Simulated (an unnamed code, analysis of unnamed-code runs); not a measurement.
## The vacancy V_Si (Si site 2) in SiC (P6_3mc) at charge −1

One charge state (−1) of a vacancy in SiC (P6_3mc), run in a cell of 256 host atoms with 1 Si taken out.

Program: the unnamed code. Level of theory: plane-wave PAW DFT, PBE; relaxation and single points of a defect supercell at fixed charge in a uniform background. Results are calculated unless marked as measured.

## (1) Set-up

The cell holds 255 atoms: 127 Si and 128 C. Its edges and angles: a = 12.377 Å, b = 12.377 Å, c = 20.258 Å, α = 90.0°, β = 90.0°, γ = 120.0°. It derives from SiC (space group P6_3mc). Nearest the centre at fractional (0.333, 0.417, 0.625): C108 at 1.90 Å, C92 at 1.90 Å, C172 at 1.90 Å, C94 at 1.90 Å, Si105 at 3.09 Å, Si26 at 3.09 Å, Si169 at 3.09 Å, Si10 at 3.09 Å. The cell carries charge −1.

Known beforehand: the electronic dielectric constant, (7.02, 7.02, 7.32), and the static one, (10.34, 10.34, 11.03), computed on the host (DFPT, PBE).

The cell's shortest repeat is 12.4 Å.

The total moment is held at 3 μB.

## (2) Relaxation, PBE

Each atom starts 0.05 Å or so off its site in a random direction: a symmetric start keeps its symmetry, and would miss off-centre moves and Jahn–Teller distortions. Forces are taken at the zone centre alone. The cell holds 1 electron more than the neutral one, with a uniform background that keeps it neutral on the whole. The moment is locked at 3 μB to get this spin state; other moments, where tried, are runs of their own.

Input file qm1_M3.relax_smeared/input.yaml:

```yaml
crystal:
  lattice:
    - [3.09413765, 3.0e-08, 0.0]
    - [-1.54706885, 2.67960179, 0.0]
    - [0.0, 0.0, 10.12919871]
  atoms:
    - { symbol: Si, position: [0.0, 0.0, 0.49984858] }
    - { symbol: Si, position: [0.33333333, 0.66666667, 0.24990381] }
    - { symbol: Si, position: [0.66666667, 0.33333333, 0.74990381] }
    - { symbol: Si, position: [0.0, 0.0, 0.99984858] }
    - { symbol: C, position: [0.0, 0.0, 0.18730338] }
    - { symbol: C, position: [0.0, 0.0, 0.68730338] }
    - { symbol: C, position: [0.33333333, 0.66666667, 0.43794423] }
    - { symbol: C, position: [0.66666667, 0.33333333, 0.93794423] }
  supercell: [4, 4, 2]
  defects: [{ vacancy: 89 }]
total_charge: -1
basis:
  ecutwfc: 420
  xc_grid: 2
hamiltonian:
  xc: pbe
kpoints:
  mp_grid: { grid: [1, 1, 1] }
magnetization:
  spin_polarized: true
  initial_magnetization: 3
  spin_locking: { lock_magnetization: hard }
scf:
  occupations: { method: fermi_dirac, width: 0.01 }
  max_iter: 80
output:
  forces: true
  charged_corrections:
    epsilon: [7.02, 7.02, 7.32]
    static_epsilon: [10.34, 10.34, 11.03]
relax:
  f_tol: 0.01
  max_steps: 80
  random_displacement: { amplitude: 0.05, seed: 9946 }
checkpoint:
  write: "../qm1_M3.relax_smeared.run"
  compress: false
  write_wavefunctions: true
  write_every: 100000
```

Started as:

```sh
$ dft run input.yaml --threads 12 --pin off --max-ram 56524MiB --backend cuda --events-out ev --progress --plain --runs-dir out --max-vram 78GiB
```

Numbers of over 12 decimals in the logs are rounded to 6 here.

What it wrote:

```text
[... repeated set-up lines and file paths are left out, and long positions are rounded to six places ...]
Engine: dft, aarch64-unknown-linux-gnu
Pseudopotentials: kind: paw
Pseudopotential: Si, paw, valence charge 4, recommended cutoff 420 eV (normal), Si.paw
Pseudopotential: C, paw, valence charge 4, recommended cutoff 420 eV (normal), C.paw
Functional definition: PBE
  parameter kappa = 0.804
  parameter beta = 0.066725
  exchange = pbe_x(kappa = kappa, mu = beta*pi^2/3)
  correlation = pbe_c(beta = beta)
[...]
Crystal: 255 atoms, lattice volume = 2687.416 Å³
Basis set: ecut = 420 eV, 52633 PW (Γ), exchange–correlation on 180×180×288 points (8 copies of the dense FFT grid, shifted against one another)
Bands: 767, of which v1, the nominal top of the filled ones, is band 511 counted from 1 (510 counted from 0)
Symmetry: 1 space group operations
k-points: 1
Non-local potential: Si, projectors of the file, l = 0: 2, l = 1: 2, l = 2: 2
Non-local potential: C, projectors of the file, l = 0: 2, l = 1: 2, l = 2: 1
PAW form: soft (Blöchl's): semilocal exchange-correlation on the pseudo side does not see the compensation charge
PAW one-centre angular grid: Si, 110 points (default); XC on 64 Gauss nodes
PAW one-centre angular grid: C, 110 points (default); XC on 64 Gauss nodes
Initial density: superposition of atomic densities (chi_scale 0.1, normalization cell)
Starting moments: Σ|m| = 3 μB on 255 of 255 sites
Initial wavefunctions: pseudopotential atomic-orbital guess
[...]
Functional: x = pbe(κ = 0.804, μ = 0.219515), c = pbe(β = 0.066725)
SCF iter   1: F=—  HF=-113112.032424 eV  |F-HF|=—  |Δ(HF+E_count)|=         —  Δρ=7.54e-2 (↑7.54e-2 ↓7.51e-2)  dr2=7.47e2  dr2_m=8.89e-1  M=3.000 μB ∫|m|=3.071 μB  β_m=0.30  ethr=3.10e-3  ⟨swp⟩=5.0  Hψ=6380  notcnv=0  defer=438
preconditioner: auto → Resta (q_TF=auto, 2.322 Å⁻¹)  ε∞=4.3  [insulator: Δε(μ)=1.289 eV  Ē_g=12.683 eV  σ=0.010 eV  W_gap=1.00  n_scr=572 (ndim 8)  ℏωp=22.9 eV  f_vac=0.000  D(μ)=0.00/eV (n_scr^D=0)  ε∞_Penn≈4.3]
spin=Collinear: Resta preconditioning applied to the charge; magnetization (m = ρ↑ − ρ↓) channel mixes plain (no charge-response kernel on spin).
SCF iter   2: F=—  HF=-112951.834799 eV  |F-HF|=—  |Δ(HF+E_count)|=    1.60e2  Δρ=4.18e-2 (↑4.18e-2 ↓4.17e-2)  dr2=2.25e2  dr2_m=4.12e-1  M=3.000 μB ∫|m|=3.057 μB  β_m=0.48  ethr=3.10e-3  ⟨swp⟩=2.5  Hψ=2799  notcnv=0  defer=498
[...]
SCF iter   9: F=-112887.628219 eV  HF=-112887.628218 eV  |F-HF|=3.49e-7  |Δ(HF+E_count)|=   1.06e-5  Δρ=4.01e-6 (↑3.95e-6 ↓4.01e-6)  dr2=1.88e-6  dr2_m=3.06e-8  M=3.000 μB ∫|m|=3.236 μB  ethr=2.45e-10  ⟨swp⟩=4.0  Hψ=3973  notcnv=0
SCF 1 converged in 9 iterations: F = -112887.628219 eV  dr2 = 1.88e-6
  greatest PAW one-centre occupation: 0.677 electrons in one spin orbital (limit 2), on the C atom at site 107 (counted from 0), in its partial waves of l = 0
relax step   1: F+E_penalty+E_count = -112887.62821880 eV  Δ(F+E_penalty+E_count) = +0.000e0 eV  max|allowed force component| = 1.974e0 eV/Å  Δτ_max = 0.0000 Å  (9 SCF iters, dr2 threshold 2.50e-6 eV, accepted)
[... the SCF cycles and remarks between the steps are left out from here to the last step ...]
relax step   2: F+E_penalty+E_count = -112893.60859804 eV  Δ(F+E_penalty+E_count) = -5.980e0 eV  max|allowed force component| = 1.240e0 eV/Å  Δτ_max = 0.1370 Å  (6 SCF iters, dr2 threshold 1.00e-4 eV, accepted)
relax step   3: F+E_penalty+E_count = -112895.61537977 eV  Δ(F+E_penalty+E_count) = -2.007e0 eV  max|allowed force component| = 8.425e-2 eV/Å  Δτ_max = 0.0521 Å  (6 SCF iters, dr2 threshold 9.61e-5 eV, accepted)
relax step   4: F+E_penalty+E_count = -112895.61813953 eV  Δ(F+E_penalty+E_count) = -2.760e-3 eV  max|allowed force component| = 9.473e-3 eV/Å  Δτ_max = 0.0067 Å  (5 SCF iters, dr2 threshold 4.44e-7 eV, accepted)
[...]
SCF 5 converged in 3 iterations: F = -112895.618140 eV  dr2 = 1.19e-8
relax step   5: F+E_penalty+E_count = -112895.61813963 eV  Δ(F+E_penalty+E_count) = -9.661e-8 eV  max|allowed force component| = 9.476e-3 eV/Å  Δτ_max = 0.0000 Å  (3 SCF iters, accepted)
[...]
SCF converged after 3 iterations
[...]
- { symbol: C, position: [0.833520, 0.167011, 0.219023] }
    - { symbol: C, position: [0.916940, 0.083758, 0.469091] }
    - { symbol: Si, position: [0.750193, 0.000361, 0.749827] }
    - { symbol: Si, position: [0.833708, 0.167104, 0.624930] }
    - { symbol: Si, position: [0.916980, 0.083729, 0.874810] }
    - { symbol: Si, position: [0.750208, 0.000337, 0.999815] }
    - { symbol: C, position: [0.750095, 0.000474, 0.593809] }
    - { symbol: C, position: [0.750199, 0.000354, 0.843787] }
    - { symbol: C, position: [0.833502, 0.166996, 0.719151] }
    - { symbol: C, position: [0.916873, 0.083669, 0.969066] }
    - { symbol: Si, position: [0.750197, 0.250341, 0.249995] }
    - { symbol: Si, position: [0.833494, 0.416960, 0.124911] }
    - { symbol: Si, position: [0.916958, 0.333726, 0.375087] }
    - { symbol: Si, position: [0.750280, 0.250476, 0.500064] }
    - { symbol: C, position: [0.750171, 0.250318, 0.093672] }
    - { symbol: C, position: [0.750195, 0.250334, 0.343717] }
    - { symbol: C, position: [0.833486, 0.416934, 0.218936] }
    - { symbol: C, position: [0.916941, 0.333673, 0.469088] }
    - { symbol: Si, position: [0.750198, 0.250330, 0.749828] }
    - { symbol: Si, position: [0.833439, 0.416823, 0.624940] }
    - { symbol: Si, position: [0.916984, 0.333752, 0.874811] }
    - { symbol: Si, position: [0.750215, 0.250389, 0.999815] }
    - { symbol: C, position: [0.750078, 0.250100, 0.593807] }
    - { symbol: C, position: [0.750204, 0.250349, 0.843789] }
    - { symbol: C, position: [0.833473, 0.416896, 0.719171] }
    - { symbol: C, position: [0.916881, 0.333720, 0.969069] }
    - { symbol: Si, position: [0.750196, 0.500278, 0.249891] }
    - { symbol: Si, position: [0.833518, 0.667013, 0.124926] }
    - { symbol: Si, position: [0.916865, 0.583666, 0.375013] }
    - { symbol: Si, position: [0.750038, 0.500518, 0.500068] }
    - { symbol: C, position: [0.750196, 0.500322, 0.093717] }
    - { symbol: C, position: [0.750280, 0.500245, 0.343475] }
    - { symbol: C, position: [0.833526, 0.667024, 0.218983] }
    - { symbol: C, position: [0.916856, 0.583639, 0.468974] }
    - { symbol: Si, position: [0.750034, 0.500212, 0.749722] }
    - { symbol: Si, position: [0.833189, 0.666838, 0.624771] }
    - { symbol: Si, position: [0.916859, 0.583660, 0.874817] }
    - { symbol: Si, position: [0.750251, 0.500387, 0.999876] }
    - { symbol: C, position: [0.750848, 0.500080, 0.593803] }
    - { symbol: C, position: [0.750369, 0.500433, 0.843772] }
    - { symbol: C, position: [0.833521, 0.667004, 0.719065] }
    - { symbol: C, position: [0.916869, 0.583700, 0.969081] }
    - { symbol: Si, position: [0.750197, 0.750435, 0.249892] }
    - { symbol: Si, position: [0.833494, 0.917049, 0.124913] }
    - { symbol: Si, position: [0.916864, 0.833711, 0.375017] }
    - { symbol: Si, position: [0.750040, 0.750007, 0.500073] }
    - { symbol: C, position: [0.750199, 0.750388, 0.093714] }
    - { symbol: C, position: [0.750279, 0.750537, 0.343476] }
    - { symbol: C, position: [0.833485, 0.917068, 0.218935] }
    - { symbol: C, position: [0.916865, 0.833713, 0.468977] }
    - { symbol: Si, position: [0.750039, 0.750322, 0.749724] }
    - { symbol: Si, position: [0.833452, 0.917107, 0.624941] }
    - { symbol: Si, position: [0.916859, 0.833684, 0.874821] }
    - { symbol: Si, position: [0.750245, 0.750369, 0.999874] }
    - { symbol: C, position: [0.750864, 0.751265, 0.593808] }
    - { symbol: C, position: [0.750365, 0.750426, 0.843774] }
    - { symbol: C, position: [0.833479, 0.917078, 0.719171] }
    - { symbol: C, position: [0.916869, 0.833661, 0.969079] }
```

Wall time 12 s (1 × NVIDIA GB200 with 12 threads of Arm Neoverse V2, shared host); peak memory 3.5 GiB.

Relaxation path:

```
step  energy less that of the first step (eV)  largest force component (eV/Å)
   1                                   0.0000                          1.9744
   3                                  -7.9872                          0.0842
   5                                  -7.9899                          0.0095
```

The atoms that moved most (Å, from the sites as typed, ahead of the random displacement, the mean shift of all atoms taken out):

```
 atom      dx      dy      dz  length
  C94   0.000   0.000   0.184   0.184
 C172   0.141   0.081  -0.052   0.171
  C92   0.000  -0.163  -0.052   0.171
 C108  -0.141   0.081  -0.052   0.170
Si104   0.000   0.000  -0.019   0.019
 Si89   0.000   0.000  -0.019   0.019
Si168   0.000   0.000  -0.019   0.019
 Si26   0.016  -0.004   0.003   0.016
```

The largest force component ends at 0.0095 eV/Å, within the tolerance of 0.01 eV/Å. The energy fell by 7.99 eV, counted from the randomly displaced start.

Neighbours of the ideal centre at the end:

```
 atom  distance (Å)
  C92         2.062
 C108         2.067
 C172         2.068
  C94         2.089
 Si10         3.076
 Si74         3.076
 Si26         3.078
Si153         3.079
 Si89         3.081
Si105         3.082
Si169         3.082
 Si84         3.083
Si104         3.084
Si168         3.085
 Si99         3.086
Si163         3.087
```

## (3) Single point on the relaxed structure

Defect states can disperse in a cell of this size, so the energy is taken again at a 2×2×2 shifted mesh, on the relaxed structure. This run also reports how far each state near the gap is spread, and the spin density at the nuclei.

The sampling is now a 2×2×2 shifted mesh.

Input file qm1_M3.point/input.yaml:

```yaml
crystal:
  checkpoint: "../qm1_M3.relax_smeared.run"
  host: checkpoint
total_charge: -1
basis:
  ecutwfc: 420
  xc_grid: 2
hamiltonian:
  xc: pbe
kpoints:
  mp_grid: { grid: [2, 2, 2], shift: [0.5, 0.5, 0.5] }
magnetization:
  spin_polarized: true
  initial_magnetization: 3
  spin_locking: { lock_magnetization: hard }
scf:
  occupations: { method: fermi_dirac, width: 0.01 }
  max_iter: 80
output:
  forces: true
  eigenvalues: true
  charged_corrections:
    epsilon: [7.02, 7.02, 7.32]
    static_epsilon: [10.34, 10.34, 11.03]
    defect_position: [0.333333, 0.416667, 0.624952]
  eigenstates: { localisation: true }
  populations: true
  efg: {}
  band_densities: [{ bands: [v1, v1] }, { bands: [c1, c1] }]
  write_density: true
  write_potential: true
  volumetric_format: npy
checkpoint:
  read: "../qm1_M3.relax_smeared.run"
  write: "../qm1_M3.point.run"
  compress: false
  write_wavefunctions: false
  write_every: 100000
```

What it wrote:

```text
crystal.checkpoint: the structure is that of <dir>, a `relax` run, at its step 5: its result, under pbe at a charge of -1 e; 255 atoms read, 0 with a starting moment; crystal.structure_sha256 for this [...]
[...]
Crystal: 255 atoms, lattice volume = 2687.416 Å³
Basis set: ecut = 420 eV, 52633 PW (Γ), exchange–correlation on 180×180×288 points (8 copies of the dense FFT grid, shifted against one another)
Bands: 767, of which v1, the nominal top of the filled ones, is band 511 counted from 1 (510 counted from 0)
[...]
SCF iter   2: F=—  HF=-112903.441936 eV  |F-HF|=—  |Δ(HF+E_count)|=   3.27e-2  Δρ=7.85e-4 (↑7.57e-4 ↓7.85e-4)  dr2=5.81e-2  dr2_m=5.06e-4  M=3.000 μB ∫|m|=3.217 μB  β_m=0.52  ethr=1.49e-5  ⟨swp⟩=1.5   [...]
[...]
SCF iter   6: F=—  HF=-112903.436239 eV  |F-HF|=—  |Δ(HF+E_count)|=   5.15e-4  Δρ=4.91e-6 (↑4.91e-6 ↓4.63e-6)  dr2=1.94e-6  dr2_m=2.18e-8  M=3.000 μB ∫|m|=3.210 μB  β_m=0.91  ethr=1.91e-9  ⟨swp⟩=2.5   [...]
SCF iter   7: F=—  HF=-112903.436241 eV  |F-HF|=—  |Δ(HF+E_count)|=   1.54e-6  Δρ=1.33e-6 (↑1.33e-6 ↓1.33e-6)  dr2=2.56e-7  dr2_m=1.10e-9  M=3.000 μB ∫|m|=3.210 μB  β_m=0.81  ethr=1.90e-10  ⟨swp⟩=2.5  [...]
[...]
SCF 1 converged in 8 iterations: F = -112903.436241 eV  dr2 = 9.16e-9
[...]
SCF converged after 8 iterations
[...]
spilling = 0.009788 (of n_electrons = 1021.000000)
--- Band densities, each state counted as filled ---
[...]
```

Elapsed: 51 s, on 1 × NVIDIA GB200 with 12 threads; peak memory 9.8 GiB; 8 min of CPU time.

Under PBE at a 2×2×2 shifted mesh the largest force component on this structure is 0.17 eV/Å, so it isn't at rest in these settings.

From eigenstates.tsv, first k-point; energies on the run's zero. The participation number counts the atoms that a state is spread over, of 255; bands count from 0.

```
spin  band  energy (eV)  occupation  participation  largest share on  share
down   503        8.904        1.00          157.2               C88   0.02
down   504        8.913        1.00          168.1               C47   0.01
down   505        8.939        1.00          177.0               C88   0.01
down   506        9.037        1.00          184.4               C15   0.01
down   507        9.071        1.00          151.4               C88   0.01
down   508        9.422        1.00           14.4               C94   0.14
down   509       10.531        0.00            7.9               C92   0.24
down   510       10.719        0.00            5.7               C94   0.39
down   511       10.805        0.00            7.0              C108   0.32
down   512       12.031        0.00          201.4              Si50   0.01
down   513       12.045        0.00          187.0              Si34   0.01
  up   506        8.935        1.00          181.5               C88   0.01
  up   507        9.011        1.00          172.4              C204   0.01
  up   508        9.051        1.00          154.6               C88   0.02
  up   509        9.491        1.00            9.1               C92   0.22
  up   510        9.697        1.00            6.7               C94   0.35
  up   511        9.801        1.00            8.1              C108   0.29
  up   512       12.027        0.00          206.1              Si50   0.01
  up   513       12.038        0.00          186.3              Si34   0.01
  up   514       12.170        0.00          135.6              Si50   0.01
  up   515       12.182        0.00          222.9             Si241   0.01
  up   516       12.190        0.00          147.3             Si240   0.01
```

Under PBE at the first k-point of a 2×2×2 shifted mesh, the highest filled state is spin up, spread over 8 of 255 atoms, and the lowest empty one, 0.73 eV above it, is spin down, spread over 8 of 255 atoms.

The largest moments in the atoms' spheres: C94 0.32, C172 0.32, C92 0.32, C108 0.32, C236 0.03, C77 0.03 μB.

Contact couplings A = (2/3) μ0 ge μB gN μN ρs / (2S h), for each element's most abundant magnetic isotope:

```
 atom  isotope  distance from the centre (Å)  contact spin density (e/Å³)  A (MHz)
  C92      13C                          2.06                        0.644     35.7
 C172      13C                          2.07                        0.643     35.7
 C108      13C                          2.07                        0.640     35.6
  C94      13C                          2.09                        0.631     35.0
Si104     29Si                          3.08                       -0.161      7.1
 Si89     29Si                          3.08                       -0.161      7.1
Si168     29Si                          3.08                       -0.161      7.1
 Si84     29Si                          3.08                       -0.149      6.6
Si163     29Si                          3.09                       -0.149      6.6
 Si99     29Si                          3.09                       -0.148      6.5
```

From the caveats of place-levels on the PBE run of this state at a 2×2×2 shifted mesh, each cut to its opening words:

- charge −1 (3 μB): it parts from the run at its places by a charge that spreads by about 2.2 Å along one vector (1.9 Å or more is wide), by its potential at epsilon [7.02, 7.02, [...]

## (4) What came out

```yaml
charge: −1
total_moment: 3.00 μB, locked in the input
energy_gained_in_the_first_finished_relaxation_of_this_state_as_set_up: 7.99 eV, from the randomly displaced start
largest_displacement_from_the_ideal_sites: 0.18 Å
atoms_nearest_to_the_centre: C 2.06, C 2.07, C 2.07, C 2.09, Si 3.08, Si 3.08, Si 3.08, Si 3.08, Si 3.08, Si 3.08, Si 3.08, Si 3.08, Si 3.08, Si 3.08 Å
correction_by_place_levels_image_charge_and_alignment_pbe: 0.21 eV
highest_filled_state_at_the_first_k_point: spin up, spread over 8 of 255 atoms
lowest_empty_state_at_the_first_k_point: 0.73 eV above it, spin down, spread over 8 of 255 atoms
```

**Reading.** At charge −1 the cell relaxes by 7.99 eV from its start (a figure that depends in part on that start) in its first finished relaxation; after the last one (PBE) atoms stand up to 0.18 Å from the ideal sites; at the first k-point the highest filled state is spread over 8 of 255 atoms and the lowest empty one lies 0.73 eV above it. place-levels (PBE) holds charge −1 at 3 μB, and puts (0/−1) at 0.65 eV above the valence top, with a gap of 2.23 eV. The energy fell by 7.990 eV from the randomly displaced start; against the sites as typed, C94 ends farthest off, by 0.18 Å, once the mean shift is taken out. Against a neutral run at the same places, place-levels reads the difference in charge as wide (2.23 Å where it is widest against the cell, wide from 1.86 Å); the carrier so read can be that of either run. What this leaves open: PBE makes the gap too small and tends to spread out bound carriers; force components of up to 0.17 eV/Å remain in a run at the final settings.

[Logs are printed without paths, hosts, clocks, repeated set-up lines and the standing remarks that a program may print on its own settings, such as how far it seeks lower states.]

[Hosts, paths, dates, database ids (printed as entryN), source tags and the programs' standing remarks are cut or masked in the printed files.]

[A defect's name tells the site on which it was built; relaxed atoms can leave that site.]

[For some hosts the program warned that the k-mesh of the response run may be too coarse for force constants and the static dielectric constant; such warnings are not shown here.]
